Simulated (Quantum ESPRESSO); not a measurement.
# CdF2: pressure against volume, fitted and tested on a withheld row

System: CdF2, 1 Cd and 2 F in the cell, space group Fm-3m. From the study “CdF2 (Fm-3m): how pressure shifts the optical phonon”.

Method: DFT LDA, scalar-relativistic, plane waves, PseudoDojo norm-conserving pseudopotentials (Quantum ESPRESSO 7.5). Settings shared by all rows: cutoff 112 Ry, 8×8×8 k-mesh, fixed occupations, SCF threshold 1.00e-12 Ry.

Each row is one run; the cell is scaled evenly and the fractional positions agree within 0.0002.

Computed values, one withheld (times on 4 MPI ranks of Arm Neoverse V2, shared host):

```
volume (Å³/atom)  pressure (GPa)  time
          11.649            9.12  15 s
           12.02            4.17  15 s
          12.392            0.01  14 s
          12.764               ?  16 s
          13.136           -6.41  17 s
```

What pressure should the row at volume = 12.764 Å³/atom hold? Fit a suitable law to the other rows.

**Law.** The bulk modulus is B = −dP/d ln V, and it changes with volume, so the pressure is fitted as a parabola in u = ln(V/12.392). In symbols, P = c0 + c1 u + c2 u², with pressure in GPa.

**Fit.** Least squares on 4 rows gives c0 = -0.0052954, c1 = -128.082 and c2 = 313.538.

```
volume (Å³/atom)          u  computed     fit  computed − fit
          11.649  -0.061831      9.12   9.113           0.007
           12.02  -0.030479      4.17   4.190          -0.020
          12.392          0      0.01  -0.005           0.015
          13.136   0.058305     -6.41  -6.407          -0.003
```

At V = 12.392, where u = 0, the slope gives B = −dP/d ln V = 128 GPa. The fit crosses zero pressure at u = -4.1e-5, V = 12.39 Å³/atom.

**Prediction.** At volume = 12.764 Å³/atom, u = 0.029578, so the law predicts -3.519 GPa. The computed value is -3.48 GPa, 0.039 above the prediction (1.1 % of it). The row lies between fitted rows, so this is an interpolation.

[Host names and launcher messages were left out of these logs when they were recorded.]

[Logs are printed without paths, hosts, clocks, repeated set-up lines and the standing remarks that a program may print on its own settings, such as how far it seeks lower states.]

[Hosts, paths, dates, database ids (printed as entryN), source tags and the programs' standing remarks are cut or masked in the printed files.]
